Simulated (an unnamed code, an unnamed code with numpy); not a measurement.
# BN under biaxial strain, [111] free, part 3 of 3

How do the gap, the valleys and the masses of BN change in a film strained to its substrate, grown along [111]? The cell was relaxed beforehand at this level; its volume lies 1.4 % under that of the starting entry.

unnamed code; DFT r2SCAN, scalar-relativistic, plane waves, PAW; PAW set soft_1.

So far, gap on the ground-state mesh (eV): step 2 (tight relaxation) 4.99; step 10 (band edges, strain -1 %) 4.99; step 12 (band edges, strain +1 %) 4.94; step 14 (band edges, strain -1.5 %) 4.99; step 16 (band edges, strain +1.5 %) 4.91.

### 18. Band edges, strain -2 %

input.yaml reads:

```yaml
crystal:
  lattice:
    - [0.0278675264, 1.7962123204, 1.7962123204]
    - [1.7962123204, 0.0278675264, 1.7962123204]
    - [1.7962123204, 1.7962123204, 0.0278675264]
  atoms:
    - { symbol: B, position: [0.0001341322, 0.0001341322, 0.0001341322] }
    - { symbol: "N", position: [0.2498658678, 0.2498658678, 0.2498658678] }
kpoints:
  mp_grid: { grid: [8, 8, 8] }
hamiltonian:
  xc: r2scan
  pseudopotentials: { kind: paw, paw: { folder: soft_1 } }
scf:
  occupations: { method: gaussian, width: 0.01 }
  n_extra_bands: 8
output:
  eigenvalues: true
  eigenstates:
    kpoints:
      - [0.0, 0.5, 0.5]
      - [3.5482e-05, 0.502287009, 0.502287009]
      - [0.002287009, 0.500035482, 0.502287009]
      - [0.002287009, 0.502287009, 0.500035482]
      - [0.001642249, 0.501642249, 0.503234319]
      - [-0.00159207, 0.50159207, 0.5]
      - [0.001642249, 0.503234319, 0.501642249]
      - [-0.00159207, 0.5, 0.50159207]
      [... 98 more points cut here ...]
checkpoint:
  read: start.run
  write: ck
  compress: false
  write_wavefunctions: false
  write_every: 100000
```

Run with:

```console
$ dft run input.yaml --threads 4 --pin off --max-ram 9216MiB --backend cpu --events-out ev --progress --plain --runs-dir out
```

Numbers of over 12 decimals in the logs are rounded to 6 here.

Log:

```text
[...]
Crystal: 2 atoms, lattice volume = 11.321 Å³
Basis set: ecut = 500 eV, 289 PW (Γ), exchange–correlation on 80×80×80 points (64 copies of the dense FFT grid, shifted against one another)
Bands: 12, of which v1, the nominal top of the filled ones, is band 4 counted from 1 (3 counted from 0)
Symmetry: 6 space group operations
[...]
k-points: 65 of 512 (time reversal used)
[...]
Fermi energy:    14.227259 eV
[...]
--- Band table (eV; the first three rows and the last of 65) ---
  k-point 0: bands = [-10.1012, 11.5910, 11.7389, 11.7389, 20.8990, 21.6751, 21.6751, 23.5824, ... 4 higher]
  k-point 1: bands = [-9.6906, 9.7371, 11.1971, 11.3064, 21.4365, 22.1488, 22.3082, 24.8455, ... 4 higher]
  k-point 2: bands = [-8.4985, 5.8698, 10.3949, 10.4547, 22.1820, 22.9658, 23.3164, 26.9602, ... 4 higher]
  k-point 64: bands = [-5.8138, 0.1500, 9.7908, 9.7908, 23.5030, 23.6256, 23.6256, 28.5249, ... 4 higher]
[key lines of the parts left out:]
SCF converged after 2 iterations
Free energy (F): -543.975851 eV
```

It took 0.86 s on 4 threads of Intel Xeon Platinum 8375C at 2.90GHz (Ice Lake), shared host; peak memory 0.38 GiB; 2.9 s of CPU time.

Principal masses from central differences at 0.008 and 0.03 1/Å; none where several bands meet, where no mass tensor could be fitted or where the gap at the point is too small for a parabola. Band extrema:

```csv
band,point,k1,k2,k3,valleys in the zone,degeneracy,E - E_VBM (eV),direct gap there (eV),m1 (m_e),m2 (m_e),m3 (m_e),DOS mass of one valley (m_e),conductivity mass (m_e),non-parabolicity (1/eV)
conduction,X,0,0.5,0.5,3,1,4.977,10.18,0.269,0.314,0.856,0.416,0.371,-
valence,Γ,0,0,0,1,2,0,9.16,-,-,-,-,-,-
```

The gap is 4.977 eV, -18 meV against the first member of the series.

### 19. Cell, strain +2 %

input.yaml, the sections that differ from step 18:

```yaml
crystal:
  lattice:
    - [-0.0277895272, 1.8127326052, 1.8127326052]
    - [1.8127326052, -0.0277895272, 1.8127326052]
    - [1.8127326052, 1.8127326052, -0.0277895272]
  atoms:
    - { symbol: B, position: [0.0, 0.0, 0.0] }
    - { symbol: "N", position: [0.25, 0.25, 0.25] }
scf:
  occupations: { method: gaussian, width: 0.02 }
output:
  forces: true
  stress: true
  eigenvalues: true
relax:
  adjacent_minimum: "off"
  f_tol: 0.001
  max_steps: 60
# kpoints, hamiltonian: as in step 18
# checkpoint: removed
```

Log:

```text
[...]
Crystal: 2 atoms, lattice volume = 12.187 Å³
Basis set: ecut = 500 eV, 325 PW (Γ), exchange–correlation on 80×80×80 points (64 copies of the dense FFT grid, shifted against one another)
Bands: 8, of which v1, the nominal top of the filled ones, is band 4 counted from 1 (3 counted from 0)
Symmetry: 6 space group operations
[...]
6.551260     -13.097088       6.551260
        6.551260       6.551260     -13.097088
  P = ⅓ Tr σ = -13.0971 GPa (-130.971 kbar)
--- Band table (eV; the first three rows and the last of 65) ---
[...]
--- Relaxed structure (2 steps of the walk, 2 accepted, 0 SCFs on fresh bases) ---
  F+E_penalty+E_count = -543.97915843 eV   max|allowed force component| = 1.956e-4 eV/Å
  atoms:
    - { symbol: B, position: [0.0, 0.0, 0.0] }
    - { symbol: N, position: [0.25, 0.25, 0.25] }
[key lines of the parts left out:]
SCF converged after 2 iterations
Free energy (F): -543.979158 eV
Fermi energy:    12.989589 eV
```

Run time: 1.2 s. Hardware: 4 threads; peak memory 0.42 GiB; 4 s of CPU time.

With a free strain of -0.31 %, built into this cell, the stress on the free axis is gone.

### 20. Band edges, strain +2 %

input.yaml, the sections that differ from step 19:

```yaml
scf:
  occupations: { method: gaussian, width: 0.01 }
  n_extra_bands: 8
output:
  eigenvalues: true
  eigenstates:
    kpoints:
      - [0.0, 0.5, 0.5]
      - [-3.5383e-05, 0.502308043, 0.502308043]
      - [0.002308043, 0.499964617, 0.502308043]
      - [0.002308043, 0.502308043, 0.499964617]
      - [0.001607013, 0.501607013, 0.503264065]
      - [-0.001657052, 0.501657052, 0.5]
      - [0.001607013, 0.503264065, 0.501607013]
      - [-0.001657052, 0.5, 0.501657052]
      [... 98 more points cut here ...]
checkpoint:
  read: start.run
  write: ck
  compress: false
  write_wavefunctions: false
  write_every: 100000
# crystal, kpoints, hamiltonian: as in step 19
# relax: removed
```

Log:

```text
[...]
Crystal: 2 atoms, lattice volume = 12.187 Å³
Basis set: ecut = 500 eV, 325 PW (Γ), exchange–correlation on 80×80×80 points (64 copies of the dense FFT grid, shifted against one another)
Bands: 12, of which v1, the nominal top of the filled ones, is band 4 counted from 1 (3 counted from 0)
Symmetry: 6 space group operations
[...]
k-points: 65 of 512 (time reversal used)
[...]
Fermi energy:    12.989622 eV
[...]
--- Band table (eV; the first three rows and the last of 65) ---
  k-point 0: bands = [-10.4342, 10.4764, 10.4764, 10.5462, 19.6983, 19.6983, 20.0022, 21.2977, ... 4 higher]
  k-point 1: bands = [-10.0567, 8.5316, 10.1190, 10.1653, 20.0595, 20.2663, 20.8356, 22.3201, ... 4 higher]
  k-point 2: bands = [-8.9673, 4.8488, 9.4092, 9.4149, 20.5159, 21.2377, 21.7834, 24.5359, ... 4 higher]
  k-point 64: bands = [-6.0972, -0.2329, 8.3735, 8.3735, 20.4193, 21.6515, 21.6515, 26.6154, ... 4 higher]
[key lines of the parts left out:]
SCF converged after 2 iterations
Free energy (F): -543.979158 eV
```

The job ended after 0.74 s (4 threads; peak memory 0.39 GiB; 2.4 s of CPU time).

Principal masses from central differences at 0.008 and 0.03 1/Å; none where several bands meet, where no mass tensor could be fitted or where the gap at the point is too small for a parabola. Band extrema:

```csv
band,point,k1,k2,k3,valleys in the zone,degeneracy,E - E_VBM (eV),direct gap there (eV),m1 (m_e),m2 (m_e),m3 (m_e),DOS mass of one valley (m_e),conductivity mass (m_e),non-parabolicity (1/eV)
conduction,X,0,0.5,0.5,3,1,4.887,9.722,0.273,0.318,0.885,0.425,0.378,-
valence,Γ,0,0,0,1,1,0,9.152,0.255,1.29,1.29,0.751,0.548,-
```

The gap is 4.887 eV, -107 meV against the first member of the series.

### 21. The series

This step: DFT r2SCAN, scalar-relativistic, plane waves, PAW; PAW set soft_1 (unnamed code with numpy post-processing).

In-plane strain imposed, axis 111 free. Series, by row:

```csv
imposed strain,strain of the first free axis,strain of the second free axis,pressure (GPa),volume (Å³/atom),gap (eV),VBM,CBM,electron conductivity mass (m_e),hole conductivity mass (m_e),next valence level below the top (eV)
-0.02,0.00317,-,15.84,5.66,4.977,Γ,"X (0,0.5,0.5)",0.371,-,-
-0.015,0.00237,-,11.61,5.714,4.987,Γ,"X (0,0.5,0.5)",0.371,-,0.1028
-0.01,0.00158,-,7.55,5.767,4.993,Γ,"X (0,0.5,0.5)",0.373,0.737,0.0633
-0.005,7.90e-4,-,3.69,5.821,4.995,Γ,"X (0,0.5,0.5)",0.374,0.753,0.0292
0,0,-,0,5.875,4.994,Γ,"X (0,-0.5,-0.5)",0.375,0.648,-
0.005,-7.90e-4,-,-3.52,5.929,4.965,Γ,"X (0,0.5,0.5)",0.375,-,0.0242
0.01,-0.00158,-,-6.86,5.984,4.938,Γ,"X (0,0.5,0.5)",0.376,0.527,0.0438
0.015,-0.00233,-,-10.06,6.039,4.912,Γ,"X (0,0.5,0.5)",0.377,0.537,0.0588
0.02,-0.0031,-,-13.1,6.094,4.887,Γ,"X (0,0.5,0.5)",0.378,0.548,0.0698
```

### 22. Results

| Quantity | Value |
| --- | --- |
| strain -2 % | gap 4.977 eV, electron conductivity mass 0.371 mₑ |
| strain -1.5 % | gap 4.987 eV, electron conductivity mass 0.371 mₑ |
| strain -1 % | gap 4.993 eV, electron conductivity mass 0.373 mₑ |
| strain -0.5 % | gap 4.995 eV, electron conductivity mass 0.374 mₑ |
| strain +0 % | gap 4.994 eV, electron conductivity mass 0.375 mₑ |
| strain +0.5 % | gap 4.965 eV, electron conductivity mass 0.375 mₑ |
| strain +1 % | gap 4.938 eV, electron conductivity mass 0.376 mₑ |
| strain +1.5 % | gap 4.912 eV, electron conductivity mass 0.377 mₑ |
| strain +2 % | gap 4.887 eV, electron conductivity mass 0.378 mₑ |

In words: Under compression the gap changes by -9 meV for each per cent of compression (line through 5 points, worst residual 4 meV). Under tension the gap changes by -54 meV for each per cent of tension (line through 5 points, worst residual 1 meV). At small strain the free axis responds with -0.16 times the imposed strain. The strain splits the valence top: the next level lies 63 meV below it at -1 % and 44 meV below it at +1 %. Without spin–orbit coupling, spacings that are not well above its splitting, and the hole masses, are not those of the real crystal. The structure type is kept, and no dislocations or phase changes relieve the strain. Valleys keep the names that they have in the unstrained crystal. The electron mass in the table averages three directions; which valleys are lowest decides the masses in and across the plane. Masses in the series are curvatures where the edge is a single band and thermal averages where it is degenerate or crowded, so they are not all alike in kind. Semilocal functionals usually give gaps that are too small, and light masses that are too light along with them. The PAW files were made for PBE, whichever functional acts on the valence electrons.

[Launcher and loader lines and one remark on files are left out of these logs.]

[Logs are printed without paths, hosts, clocks, repeated set-up lines and the standing remarks that a program may print on its own settings, such as how far it seeks lower states.]

[Hosts, paths, dates, database ids (printed as entryN), source tags and the programs' standing remarks are cut or masked in the printed files.]
